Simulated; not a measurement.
## FeNi3: parallel and opposed starts

A self-consistent run ends on one state, which hangs on the start. Several orders of FeNi3 are therefore started and their energies compared.

Main program and level: unnamed code; PBEsol; plane-wave spin-polarised DFT, collinear, default PAW files, self-consistent single point.

This is a report of a sequence of runs, with most program output left out.

## Step 1: The structure

It takes space group R-3m (No. 166, trigonal). Conventional cell: a = 2.499 Å, b = 2.499 Å, c = 24.516 Å, α = 90.00°, β = 90.00°, γ = 120.00°. Fe has 6 Ni at 2.49 Å and 6 Fe at 2.50 Å nearest. Nearest to Ni lie 3 Fe at 2.49 Å and 9 Ni at 2.50 to 2.51 Å. Ni has 12 Ni at 2.50 to 2.51 Å nearest. Farther neighbours are not listed.

## Step 2: Run 1 (ferro ++++)

The first start has every moment pointing the same way.

Contents of input.yaml:

```yaml
crystal:
  lattice:
    - [1.2493709703, 0.721324666, 8.1720750979]
    - [-1.2493709703, 0.721324666, 8.1720750979]
    - [0.0, -1.4426493321, 8.1720750979]
  atoms:
    - { symbol: Fe, position: [0.0, 0.0, 0.0], spin: 2.8 }
    - { symbol: Ni, position: [0.25031, 0.25031, 0.25031], spin: 1.0 }
    - { symbol: Ni, position: [0.5, 0.5, 0.5], spin: 1.0 }
    - { symbol: Ni, position: [0.74969, 0.74969, 0.74969], spin: 1.0 }
magnetization:
  spin_polarized: true
kpoints:
  mp_grid: { grid: [16, 16, 16] }
hamiltonian:
  xc: pbesol
scf:
  occupations: { method: fermi_dirac, width: 0.1 }
  lower_state_search: "off"
checkpoint:
  write: ground.run
  compress: false
  write_wavefunctions: false
  write_every: 100000
```

The run is started by

```bash
dft run input.yaml --threads 4 --pin off --max-ram 8192MiB --backend cpu --events-out ev --progress --plain --runs-dir out
```

Elapsed: 39 s, on 4 threads of Intel Xeon at 2.70GHz, shared host; peak memory 1.3 GiB.

Site moment by atom:

```tsv
atom	site moment (μB)
Fe1	2.50
Ni2	0.69
Ni3	0.60
Ni4	0.69
```

The run ends ferromagnetic, with moments up to 2.50 μB.

## Step 3: Start 2: antiferro q=(0,0,1/2) +−+−+−+−

Wavevectors q are in fractions of the reciprocal vectors of the first cell as typed.

Opposed moments come next; the k mesh has the same density, so that energies compare.

The cell is doubled to 8 atoms to hold this order.

input.yaml, the sections that differ from step 2:

```yaml
crystal:
  lattice:
    - [1.2493709703, 0.721324666, 8.1720750979]
    - [-1.2493709703, 0.721324666, 8.1720750979]
    - [0.0, -2.8852986642, 16.3441501958]
  atoms:
    - { symbol: Fe, position: [0.0, 0.0, 0.0], spin: 2.8 }
    - { symbol: Fe, position: [0.0, 0.0, 0.5], spin: -2.8 }
    - { symbol: Ni, position: [0.25031, 0.25031, 0.125155], spin: 1.0 }
    - { symbol: Ni, position: [0.25031, 0.25031, 0.625155], spin: -1.0 }
    - { symbol: Ni, position: [0.5, 0.5, 0.25], spin: 1.0 }
    - { symbol: Ni, position: [0.5, 0.5, 0.75], spin: -1.0 }
    - { symbol: Ni, position: [0.74969, 0.74969, 0.374845], spin: 1.0 }
    - { symbol: Ni, position: [0.74969, 0.74969, 0.874845], spin: -1.0 }
kpoints:
  mp_grid: { grid: [16, 16, 8] }
output:
  write_density: true
  write_potential: true
  elf: true
  volumetric_format: npy
# magnetization, hamiltonian, scf, checkpoint: as in step 2
```

The job ended after 5.3 min (4 threads; peak memory 4.3 GiB; 21 min of CPU time).

Site moment by atom:

```tsv
atom	site moment (μB)
Fe1	2.19
Fe2	-2.19
Ni3	0.15
Ni4	-0.15
Ni5	0.00
Ni6	0.00
Ni7	-0.15
Ni8	0.15
```

The run ends antiferromagnetic, with moments up to 2.19 μB; some typed moments turned over, 52.0 meV an atom above the first run in free energy.

## Step 4: Order 3, typed as antiferro q=(1/2,1/2,1/2) +−−++−+−

A self-consistent run from these starting moments shows which magnetic state they lead to.

The cell is doubled to 8 atoms to hold this order.

This run holds the same structure in another cell (a 8.298 → 16.597 Å, b 8.298 → 16.408 Å, c 16.597 → 16.408 Å, α 17.3 → 8.7°, β 17.3 → 8.7°, γ 17.3 → 8.7°).

input.yaml, the sections that differ from step 3:

```yaml
crystal:
  lattice:
    - [2.4987419406, 1.442649332, 16.3441501958]
    - [0.0, 1.442649332, 16.3441501958]
    - [1.2493709703, -0.7213246661, 16.3441501958]
  atoms:
    - { symbol: Fe, position: [0.0, 0.0, 0.0], spin: 2.8 }
    - { symbol: Fe, position: [0.5, 0.0, 0.0], spin: -2.8 }
    - { symbol: Ni, position: [0.874845, 0.25031, 0.25031], spin: -1.0 }
    - { symbol: Ni, position: [0.374845, 0.25031, 0.25031], spin: 1.0 }
    - { symbol: Ni, position: [0.75, 0.5, 0.5], spin: 1.0 }
    - { symbol: Ni, position: [0.25, 0.5, 0.5], spin: -1.0 }
    - { symbol: Ni, position: [0.625155, 0.74969, 0.74969], spin: 1.0 }
    - { symbol: Ni, position: [0.125155, 0.74969, 0.74969], spin: -1.0 }
kpoints:
  mp_grid: { grid: [8, 16, 16] }
# magnetization, hamiltonian, scf, checkpoint: as in step 3
# output: removed
```

It took 2.2 min on 4 threads; peak memory 1.9 GiB.

Site moment by atom:

```tsv
atom	site moment (μB)
Fe1	2.51
Fe2	-2.51
Ni3	-0.68
Ni4	0.68
Ni5	0.28
Ni6	-0.28
Ni7	0.63
Ni8	-0.63
```

The run ends antiferromagnetic, with moments up to 2.51 μB, 10.7 meV an atom above the first run in free energy.

## Step 5: Start 4: antiferro q=(0,1/2,1/2) +−+−+−+−

This order needs a doubled cell of 8 atoms.

This run holds the same structure in another cell (a 16.597 → 8.298 Å, b 16.408 → 16.597 Å, β 8.7 → 15.1°, γ 8.7 → 17.3°).

input.yaml, the sections that differ from step 4:

```yaml
crystal:
  lattice:
    - [1.2493709703, 0.721324666, 8.1720750979]
    - [-2.4987419406, 1.442649332, 16.3441501958]
    - [-1.2493709703, -0.7213246661, 16.3441501958]
  atoms:
    - { symbol: Fe, position: [0.0, 0.0, 0.0], spin: 2.8 }
    - { symbol: Fe, position: [0.0, 0.5, 0.0], spin: -2.8 }
    - { symbol: Ni, position: [0.25031, 0.0, 0.25031], spin: 1.0 }
    - { symbol: Ni, position: [0.25031, 0.5, 0.25031], spin: -1.0 }
    - { symbol: Ni, position: [0.5, 0.0, 0.5], spin: 1.0 }
    - { symbol: Ni, position: [0.5, 0.5, 0.5], spin: -1.0 }
    - { symbol: Ni, position: [0.74969, 0.0, 0.74969], spin: 1.0 }
    - { symbol: Ni, position: [0.74969, 0.5, 0.74969], spin: -1.0 }
kpoints:
  mp_grid: { grid: [16, 8, 16] }
# magnetization, hamiltonian, scf, checkpoint: as in step 4
```

The job ended after 2.5 min (4 threads; peak memory 4.5 GiB; 9.6 min of CPU time).

The run ends antiferromagnetic, with moments up to 2.22 μB; some typed moments turned over, 47.8 meV an atom above the first run in free energy.

## Step 6: Order 5, typed as antiferro q=(1/2,1/2,1/2) +−+−+−+−

The cell is doubled to 8 atoms to hold this order.

input.yaml, the sections that differ from step 5:

```yaml
crystal:
  lattice:
    - [2.4987419406, 1.442649332, 16.3441501958]
    - [0.0, 1.442649332, 16.3441501958]
    - [1.2493709703, -0.7213246661, 16.3441501958]
  atoms:
    - { symbol: Fe, position: [0.0, 0.0, 0.0], spin: 2.8 }
    - { symbol: Fe, position: [0.5, 0.0, 0.0], spin: -2.8 }
    - { symbol: Ni, position: [0.874845, 0.25031, 0.25031], spin: 1.0 }
    - { symbol: Ni, position: [0.374845, 0.25031, 0.25031], spin: -1.0 }
    - { symbol: Ni, position: [0.75, 0.5, 0.5], spin: 1.0 }
    - { symbol: Ni, position: [0.25, 0.5, 0.5], spin: -1.0 }
    - { symbol: Ni, position: [0.625155, 0.74969, 0.74969], spin: 1.0 }
    - { symbol: Ni, position: [0.125155, 0.74969, 0.74969], spin: -1.0 }
kpoints:
  mp_grid: { grid: [8, 16, 16] }
# magnetization, hamiltonian, scf, checkpoint: as in step 5
```

Elapsed: 2.2 min, on 4 threads; peak memory 1.9 GiB.

The run ends antiferromagnetic, with moments up to 2.51 μB; some typed moments turned over, 10.7 meV an atom above the first run in free energy.

## Step 7: Run 6 (antiferro q=(0,1/2,1/2) +−+−−++−)

The cell is doubled to 8 atoms to hold this order.

input.yaml, the sections that differ from step 6:

```yaml
crystal:
  lattice:
    - [1.2493709703, 0.721324666, 8.1720750979]
    - [-2.4987419406, 1.442649332, 16.3441501958]
    - [-1.2493709703, -0.7213246661, 16.3441501958]
  atoms:
    - { symbol: Fe, position: [0.0, 0.0, 0.0], spin: 2.8 }
    - { symbol: Fe, position: [0.0, 0.5, 0.0], spin: -2.8 }
    - { symbol: Ni, position: [0.25031, 0.0, 0.25031], spin: 1.0 }
    - { symbol: Ni, position: [0.25031, 0.5, 0.25031], spin: -1.0 }
    - { symbol: Ni, position: [0.5, 0.0, 0.5], spin: -1.0 }
    - { symbol: Ni, position: [0.5, 0.5, 0.5], spin: 1.0 }
    - { symbol: Ni, position: [0.74969, 0.0, 0.74969], spin: 1.0 }
    - { symbol: Ni, position: [0.74969, 0.5, 0.74969], spin: -1.0 }
kpoints:
  mp_grid: { grid: [16, 8, 16] }
# magnetization, hamiltonian, scf, checkpoint: as in step 6
```

It took 3.4 min on 4 threads; peak memory 4.5 GiB; 13 min of CPU time.

The run ends antiferromagnetic, with moments up to 2.22 μB; some typed moments fell under 0.15 μB, 47.8 meV an atom above the first run in free energy.

## Step 8: Ranking

Lowest of the starts tried; no proof of the ground state; «order kept» is no where a typed moment turned over or fell under 0.15 μB. Ranking, by row:

```tsv
typed order	final state	order kept	energy over the lowest (meV an atom)	energy (meV a magnetic atom)	largest moment (μB)	net moment (μB a cell)	atoms
ferro ++++	ferromagnetic	yes	0	0	2.502	4.371	4
antiferro q=(1/2,1/2,1/2) +--++-+-	antiferromagnetic	yes	10.7	10.7	2.507	0	8
antiferro q=(1/2,1/2,1/2) +-+-+-+-	antiferromagnetic	no	10.7	10.7	2.507	0	8
antiferro q=(0,1/2,1/2) +-+--++-	antiferromagnetic	no	47.77	47.77	2.221	0	8
antiferro q=(0,1/2,1/2) +-+-+-+-	antiferromagnetic	no	47.77	47.77	2.221	0	8
antiferro q=(0,0,1/2) +-+-+-+-	antiferromagnetic	no	51.96	51.96	2.194	0	8
```

## Step 9: Outcome

| Item | Value |
| --- | --- |
| lowest state found | ferromagnetic (typed ferro ++++) |
| largest site moment in that state | 2.50 μB |
| net moment a cell in that state | 4.37 μB |
| next state | antiferromagnetic, 10.7 meV a magnetic atom higher |

**Reading.** Of the runs that finished, the ferromagnetic state from the start «ferro ++++» lies lowest, with moments up to 2.50 μB, 11 meV a magnetic atom below the next, an antiferromagnetic state. 4 of 6 starts lost or turned typed moments, so their energies belong to the state reached, not the one typed. These are free energies at a smearing of 0.1 eV; extrapolated to zero width the step to the next state is 13.0 meV a magnetic atom.

Caveats: Only free energies at a smearing of 0.1 eV are compared; with states at the Fermi level the differences shift at zero width. Only 4 distinct end states were reached, which is no proof of the ground state: further patterns and wavevectors are not in the ranking. The cell is a computed entry of a database, at its computed volume; whether it is the phase that this substance takes at low temperature was not checked, so the results belong to this structure alone. The program's own search for lower states was off in the run that this rests on.

[Logs and program files are shortened in this print: banners, set-up blocks, solver, clock and traceback lines can be left out without a mark of their own.]

[Logs are printed without paths, hosts, clocks, repeated set-up lines and the standing remarks that a program may print on its own settings, such as how far it seeks lower states.]

[Hosts, paths, dates, database ids (printed as entryN), source tags and the programs' standing remarks are cut or masked in the printed files.]

[Where a cell is said to come from a database of computed structures, the database is the Materials Project.]
